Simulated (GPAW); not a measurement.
# AgBr (Fm-3m): one start, several treatments of the self-energy

Wanted: the gap of AgBr (Fm-3m) under several approximations, with cost.

Program: GPAW 26.7.0. Level of theory: PBE and many-body steps on it, plane waves. Results are calculated unless marked as measured.

The database entry behind the starting cell differs from later determinations by our own check (about 0.6 % short of the room-temperature cell), so it need not match the best structure at ambient conditions.

### Step 1. The structure

Symmetry: Fm-3m, No. 225, cubic system. Conventional cell: a = 5.740 Å, b = 5.740 Å, c = 5.740 Å, α = 90.00°, β = 90.00°, γ = 90.00°. Nearest to Ag lie 6 Br at 2.87 Å. Nearest to Br lie 6 Ag at 2.87 Å. Farther neighbours and most contacts between anions are not listed.

As a file:

```cif
data_structure
_symmetry_space_group_name_H-M 'P 1'
_symmetry_Int_Tables_number 1
_cell_length_a 4.0590
_cell_length_b 4.0590
_cell_length_c 4.0590
_cell_angle_alpha 60.000
_cell_angle_beta 60.000
_cell_angle_gamma 60.000
_cell_volume 47.29
loop_
_atom_site_label
_atom_site_type_symbol
_atom_site_fract_x
_atom_site_fract_y
_atom_site_fract_z
_atom_site_occupancy
Ag1 Ag 0.00000 0.00000 0.00000 1
Br2 Br 0.50000 0.50000 0.50000 1
```

The cell and positions come from the Crystallography Open Database and are kept as given unless a step says otherwise.

### Step 2. Empty states on the mesh, 6×6×6 mesh, 258 bands

This step: GPAW 26.7.0; DFT, PBE, plane waves, PAW.

The sums over transitions need many empty states on a uniform mesh; this step solves for them.

run.py reads:

```python
import json
import numpy as np
from gpaw.mpi import world
from gpaw import GPAW

calc = GPAW('gs.gpw').fixed_density(kpts={'size': (6, 6, 6), 'gamma': True},
    parallel={'domain': 1, 'band': 1},
    txt='nscf.txt')
calc.diagonalize_full_hamiltonian(nbands=258)
calc.write('full.gpw', mode='all')
res = {}
kpts = calc.get_ibz_k_points()
res['kpts'] = kpts
res['eigenvalues'] = [calc.get_eigenvalues(kpt=k) for k in range(len(kpts))]
res['n_electrons'] = calc.get_number_of_electrons()

if world.rank == 0:
    with open('result.json', 'w') as f:
        json.dump(res, f, default=lambda x: x.tolist())
```

On the command line:

```bash
mpirun -n 4 gpaw python run.py
```

Numbers of over 12 decimals in the logs are rounded to 6 here.

Output:

```text
Diagonalizing LCAO Hamiltonian
Converting LCAO to pw mode
convergence criteria:
- Maximum integral of absolute [eigenst]ate change: 4e-08 eV^2 / valence electron
maximum number of iterations: 100

SCF iterations
|iter     |     time |      energy | eigst |  dens |
|iter:   1|  |             | +0.75 |       |
|iter:   2|  |             | -1.06 |       |
|iter:   3|  |             | -2.95 |       |
|iter:   4|  |             | -4.60 |       |
|iter:   5|  |             | -5.94 |       |
|iter:   6|  |             | -7.16 |       |
|iter:   7|  |             | -8.12c|       |
SCF steps: 7
  __  _  _
 | _ |_)|_||  |
 |__||  | ||/\| - 26.7.0

Input parameters:
  mode=PW(ecut=450.000000),
  convergence={'density': 1e-06, 'bands': -3},
  gpts=array([20, 20, 20]),
  kpts=MonkhorstPack(size=(6, 6, 6), gamma=True),
  maxiter=100,
  nbands=19,
  occupations=Occupations(name='fermi-dirac', width=0.001, fixmagmom=False),
  parallel={'domain': 1, 'band': 1},
  xc=XC(name='PBE')
Matrix size: 1013x1013
# Writing to full.gpw (mode='all')
  [... matrices ...]

timing:  # [seconds]
  Total: 5.719  # ━━━━━━━━━━━━━━━━━━━━━━━━━━━━━━━━━━━━━━━━━━━━━━━━━━━━━━━━━━━
```

Elapsed: 9.9 s, on 4 MPI ranks of Arm Neoverse V1, shared host; peak memory 1.1 GiB.

This step gave:

```yaml
gap: 0.6548 eV
k_of_the_valence_top: 0.5, 0.5, 0.5
k_of_the_conduction_bottom: 0, 0, 0
least_direct_gap: 2.615 eV
k_points_computed: 16
lowest_point_of_the_top_converged_band_above_the_valence_top: 156.4810 eV
```

On this mesh the gap is 0.655 eV.

### Step 3. G0W0, Godby-Needs plasmon pole

G0W0 replaces the xc potential by the self-energy, built once from these orbitals. Only a window of levels is corrected, while the sums run over the empty bands that the input names.

This step: G0W0 with a vertex from the rALDA kernel on PBE, plane waves, PAW.

run.py reads:

```python
import json
import numpy as np
from gpaw.mpi import world
from gpaw.response.g0w0 import G0W0

gw = G0W0('full.gpw',
    filename='gw',
    kpts=[0, 15],
    bands=(10, 14),
    ecut=175,
    nbands=248,
    integrate_gamma='WS',
    ppa=True,
    xc='rALDA',
    fxc_mode=None,
    fxc_modes=['GWP', 'GWS', 'GWG'],
    do_GW_too=True)
gw.calculate()
res = {mode: {k: v for k, v in r.items() if k != 'sigma_eskwn'}
       for mode, r in gw.all_results.items()}

if world.rank == 0:
    with open('result.json', 'w') as f:
        json.dump(res, f, default=lambda x: x.tolist())
```

On the command line:

```bash
mpirun -n 4 gpaw python run.py
```

Output:

```text
Using integrator: PointIntegrator
FrequencyGridDescriptor(from 0.000+0.000j to 0.000+27.211j eV, 2 points)
Nonperiodic BCs:  [False False False]
Using integrator: PointIntegrator
FrequencyGridDescriptor(from 0.000+0.000j to 0.000+27.211j eV, 2 points)
Nonperiodic BCs:  [False False False]
  ___  _ _ _
 |   || | | |
 | | || | | |
 |__ ||_____|
 |___|

BZ k-points: Symmetries present (total): 48

  [... matrices ...]
216 k-points: 6 x 6 x 6 Monkhorst-Pack grid + [1/12,1/12,1/12]
16 k-points in the irreducible part of the Brillouin zone
       k-points in crystal coordinates                weights
   0:     0.00000000    0.00000000    0.00000000          1/216
   1:     0.16666667    0.16666667    0.00000000          6/216
   2:     0.16666667    0.16666667    0.16666667          8/216
   3:     0.33333333    0.16666667    0.16666667         12/216
   4:     0.33333333    0.33333333   -0.33333333         12/216
   5:     0.33333333    0.33333333    0.00000000          6/216
   6:     0.33333333    0.33333333    0.16666667         24/216
   7:     0.33333333    0.33333333    0.33333333          8/216
   8:     0.50000000    0.33333333   -0.33333333         24/216
   9:     0.50000000    0.33333333   -0.16666667         12/216
          ...
  15:     0.50000000    0.50000000    0.50000000          4/216

Distributing spins, k-points and bands (1 x 2 x 4) over 4 processes
Number of blocks: 1

Quasi particle states:
k-points (IBZ indices): [0, 15]
Band range: (10, 14)
  [... matrices ...]
Computational parameters:
Plane wave cut-off: 175 eV
Number of bands: 248
Coulomb cutoff: None
Broadening: 0.1 eV

fxc modes: GW, GWG, GWP, GWS
Kernel: rALDA
Using Godby-Needs plasmon-pole approximation:
  Fitting energy: i*E0, E0 = 1.000 Hartree
Summing all q:

Calculating screened Coulomb potential
No Coulomb truncation
FrequencyGridDescriptor(from 0.000+0.000j to 0.000+27.211j eV, 2 points)
Removing empty qpoint cache files...

Calculating chi0 body with:
    Ground state adapter containing:
    Number of spins: 1
    Number of kpoints: 216
    Number of irreducible kpoints: 16
    Number of completely occupied states: 12
    Number of partially occupied states: 12
    Occupied states memory: 1.46484375 M / cpu

    Linear response parametrization:
    q_c: [1.3877787807814457e-17, 1.3877787807814457e-17, 1.3877787807814457e-17]
    Number of frequency points: 2
    Planewave cutoff: 175.0
    Number of bands: 248
    Number of planewaves: 259
    Broadening (eta): 1e-06
    comm.size: 4
    kncomm.size: 4
    blockcomm.size: 1

    Memory estimate of potentially large arrays:
        chi0_wGG: 2.047150 M / cpu
Integrating chi0 body.

Symmetries of q_c:
    Direct symmetries (Uq -> q): 48
    Indirect symmetries (TUq -> q): 0
In total 48 allowed symmetries.

  [... matrices ...]
16 groups of equivalent kpoints. 92.592593% reduction.

Integral kind: response function
Integrating chi0 head and wings.

Symmetries of q_c:
    Direct symmetries (Uq -> q): 48
    Indirect symmetries (TUq -> q): 0
In total 48 allowed symmetries.

  [... matrices ...]
16 groups of equivalent kpoints. 92.592593% reduction.

Integral kind: response function wings
Calculating rALDA kernel at 175.0 eV cutoff
q point 0 complete
q point 1 complete
q point 2 complete
q point 3 complete
q point 4 complete
q point 5 complete
q point 6 complete
q point 7 complete
q point 8 complete
q point 9 complete
q point 10 complete
[... the further q-points ...]

Results:
f:      Occupation numbers
eps:     KS-eigenvalues [eV]
vxc:     KS vxc [eV]
exx:     Exact exchange [eV]
sigma:   Self-energies [eV]
dsigma:  Self-energy derivatives
Z:       Renormalization factors
qp:      QP-energies [eV]

k-point 0 (0): (0.000, 0.000, 0.000)                GWP
band       f     eps     vxc     exx   sigma  dsigma       Z      qp
                                                                  GWP
  10   1.000   2.213 -16.235 -19.686   2.207  -0.258   0.795   1.223
  11   1.000   2.213 -16.235 -19.686   2.207  -0.258   0.795   1.223
  12   0.000   4.828 -12.694  -8.782  -3.754  -0.223   0.818   4.956
  13   0.000  14.096 -13.102  -8.186  -4.545  -0.211   0.825  14.402
                                                                  GWS
  10   1.000   2.213 -16.235 -19.686   2.624  -0.240   0.807   1.545
  11   1.000   2.213 -16.235 -19.686   2.624  -0.240   0.807   1.545
[...]
GWG
[...]
GW
[...]
k-point 1 (15): (0.500, 0.500, 0.500)                GWP
band       f     eps     vxc     exx   sigma  dsigma       Z      qp
                                                                  GWP
[...]
GWS
[...]
GWG
[...]
GW
[...]
11   1.000   4.173 -24.275 -28.441   3.363  -0.256   0.796   3.533
  12   0.000   7.885  -9.994  -6.010  -3.848  -0.191   0.840   8.000
  13   0.000  10.753 -16.333 -10.194  -5.095  -0.224   0.817  11.606
```

Wall time 18 min (4 MPI ranks); peak memory 3.5 GiB; 70 min of CPU time.

This step gave:

- gap with the vertex in the polarisability: 1.380 eV
- gap with the vertex in the self-energy: 1.882 eV
- gap with the vertex in both: 1.742 eV
- G0W0 gap on the points computed: 1.545 eV
- least direct G0W0 gap on the computed points: 3.872 eV
- Z at the valence top: 0.7963
- Z at the conduction bottom: 0.8257
- starting gap on the mesh: 0.6548 eV
- k of the valence top: 0.5, 0.5, 0.5
- k of the conduction bottom: 0, 0, 0

The gap on the mesh goes from 0.65 eV to 1.55 eV, a correction of +0.89 eV.

### Step 4. G0W0 with rALDA vertex

Changes to run.py since step 3:

```diff
@@ -9,4 +9,4 @@
     bands=(10, 14),
-    ecut=175,
-    nbands=248,
+    ecut=105,
+    nbands=115,
     integrate_gamma='WS',
@@ -14,5 +14,3 @@
     xc='rALDA',
-    fxc_mode=None,
-    fxc_modes=['GWP', 'GWS', 'GWG'],
-    do_GW_too=True)
+    fxc_mode='GWG')
 gw.calculate()
```

On the command line:

```bash
mpirun -n 4 gpaw python run.py
```

Output:

```text
Using integrator: PointIntegrator
FrequencyGridDescriptor(from 0.000+0.000j to 0.000+27.211j eV, 2 points)
Nonperiodic BCs:  [False False False]
Using integrator: PointIntegrator
FrequencyGridDescriptor(from 0.000+0.000j to 0.000+27.211j eV, 2 points)
Nonperiodic BCs:  [False False False]
  ___  _ _ _
 |   || | | |
 | | || | | |
 |__ ||_____|
 |___|

BZ k-points: Symmetries present (total): 48

  [... matrices ...]
216 k-points: 6 x 6 x 6 Monkhorst-Pack grid + [1/12,1/12,1/12]
16 k-points in the irreducible part of the Brillouin zone
       k-points in crystal coordinates                weights
   0:     0.00000000    0.00000000    0.00000000          1/216
   1:     0.16666667    0.16666667    0.00000000          6/216
   2:     0.16666667    0.16666667    0.16666667          8/216
[...]
9:     0.50000000    0.33333333   -0.16666667         12/216
          ...
  15:     0.50000000    0.50000000    0.50000000          4/216

Distributing spins, k-points and bands (1 x 2 x 4) over 4 processes
Number of blocks: 1

Quasi particle states:
k-points (IBZ indices): [0, 15]
Band range: (10, 14)
  [... matrices ...]
Computational parameters:
Plane wave cut-off: 105 eV
Number of bands: 115
Coulomb cutoff: None
Broadening: 0.1 eV

fxc modes: GWG
Kernel: rALDA
Using Godby-Needs plasmon-pole approximation:
  Fitting energy: i*E0, E0 = 1.000 Hartree
Summing all q:

Calculating screened Coulomb potential
No Coulomb truncation
FrequencyGridDescriptor(from 0.000+0.000j to 0.000+27.211j eV, 2 points)
Removing empty qpoint cache files...

Calculating chi0 body with:
    Ground state adapter containing:
    Number of spins: 1
    Number of kpoints: 216
    Number of irreducible kpoints: 16
    Number of completely occupied states: 12
[...]
Linear response parametrization:
    q_c: [1.3877787807814457e-17, 1.3877787807814457e-17, 1.3877787807814457e-17]
    Number of frequency points: 2
    Planewave cutoff: 105.0
    Number of bands: 115
    Number of planewaves: 113
    Broadening (eta): 1e-06
    comm.size: 4
    kncomm.size: 4
    blockcomm.size: 1

    Memory estimate of potentially large arrays:
        chi0_wGG: 0.389679 M / cpu
Integrating chi0 body.

Symmetries of q_c:
    Direct symmetries (Uq -> q): 48
    Indirect symmetries (TUq -> q): 0
In total 48 allowed symmetries.

  [... matrices ...]
16 groups of equivalent kpoints. 92.592593% reduction.

Integral kind: response function
Integrating chi0 head and wings.

Symmetries of q_c:
    Direct symmetries (Uq -> q): 48
    Indirect symmetries (TUq -> q): 0
In total 48 allowed symmetries.

  [... matrices ...]
16 groups of equivalent kpoints. 92.592593% reduction.

Integral kind: response function wings
Calculating rALDA kernel at 105.0 eV cutoff
q point 0 complete
q point 1 complete
q point 2 complete
[...]
q point 9 complete
q point 10 complete
[... the further q-points ...]

Results:
f:      Occupation numbers
eps:     KS-eigenvalues [eV]
vxc:     KS vxc [eV]
exx:     Exact exchange [eV]
sigma:   Self-energies [eV]
dsigma:  Self-energy derivatives
Z:       Renormalization factors
qp:      QP-energies [eV]

k-point 0 (0): (0.000, 0.000, 0.000)                GWG
band       f     eps     vxc     exx   sigma  dsigma       Z      qp
                                                                  GWG
  10   1.000   2.213 -16.235 -19.686   2.758  -0.249   0.800   1.657
  11   1.000   2.213 -16.235 -19.686   2.758  -0.249   0.800   1.657
  12   0.000   4.828 -12.694  -8.782  -3.070  -0.196   0.836   5.531
[...]
k-point 1 (15): (0.500, 0.500, 0.500)                GWG
band       f     eps     vxc     exx   sigma  dsigma       Z      qp
                                                                  GWG
[...]
12   0.000   7.885  -9.994  -6.010  -3.280  -0.185   0.844   8.480
  13   0.000  10.753 -16.333 -10.194  -4.628  -0.295   0.772  11.919
```

Elapsed: 2.7 min, on 4 MPI ranks; peak memory 2.1 GiB; 11 min of CPU time.

Numbers from this step:

| Item | Value |
| --- | --- |
| quasiparticle gap on the points computed | 1.733 eV |
| least direct quasiparticle gap on the computed points | 3.874 eV |
| Z at the valence top | 0.8017 |
| Z at the conduction bottom | 0.8361 |
| starting gap on the mesh | 0.6548 eV |
| k of the valence top | 0.5, 0.5, 0.5 |
| k of the conduction bottom | 0, 0, 0 |

Against G0W0 in GPAW (6×6×6 mesh, 248 bands, screening to 175 eV, Godby-Needs plasmon pole), the gap moves by +0.187 eV.

### Step 5. The runs together

Times are wall times on 4 MPI ranks of Arm Neoverse V1, shared host, good to a factor of about two.

| run | mesh | bands | screening cutoff (eV) | DFT gap (eV) | gap on the mesh (eV) | direct (eV) | time |
| --- | --- | --- | --- | --- | --- | --- | --- |
| G0W0, Godby-Needs plasmon pole | 6×6×6 | 248 | 175 | 0.655 | 1.545 | 3.872 | 18 min |
| G0W0 with rALDA vertex | 6×6×6 | 115 | 105 | 0.655 | 1.733 | 3.874 | 2.7 min |

### Step 6. Outcome

| Property | Result |
| --- | --- |
| G0W0, Godby-Needs plasmon pole | 1.545 eV |
| G0W0 with rALDA vertex | 1.733 eV |
| known limits | not at the basis limit; d shell near the gap, gap tends to lie low; no spin-orbit coupling |

G0W0 with rALDA vertex: +0.187 eV against G0W0, Godby-Needs plasmon pole, at other bands or cutoff, so not like for like. With the rALDA kernel as a vertex the gap is 1.38 eV (in the polarisability), 1.88 eV (in the self-energy) and 1.74 eV (in both), against 1.55 eV without. Bands and cutoff are finite, so the gap is not at the basis limit. The miss can reach some tenths of an eV and take either sign; the mesh is an error of its own. These stock PAW sets were not made for GW; the filled d or f shell of Br lies in the frozen core, which bears on start and correction. In the G0W0 runs levels were corrected at 2 k points alone, so a gap called «on the mesh» is the least over those, and an edge elsewhere would be missed. A d shell, filled or nearly so, lies near the gap. One-shot GW converges very slowly in bands there, not always from below, and on a semilocal start the gap tends to come out low; starts rich in exact exchange can overshoot instead. The many-body steps are scalar-relativistic: spin-orbit coupling is not in them.

[Paths, hosts, dates, memory and timing lines, banners, echoed tables and standing remarks are left out of the program output.]

[Logs are printed without paths, hosts, clocks, repeated set-up lines and the standing remarks that a program may print on its own settings, such as how far it seeks lower states.]

[Runs of the session that timed out or met a known fault of the program may be left out.]

[Hosts, paths, dates, database ids (printed as entryN), source tags and the programs' standing remarks are cut or masked in the printed files.]
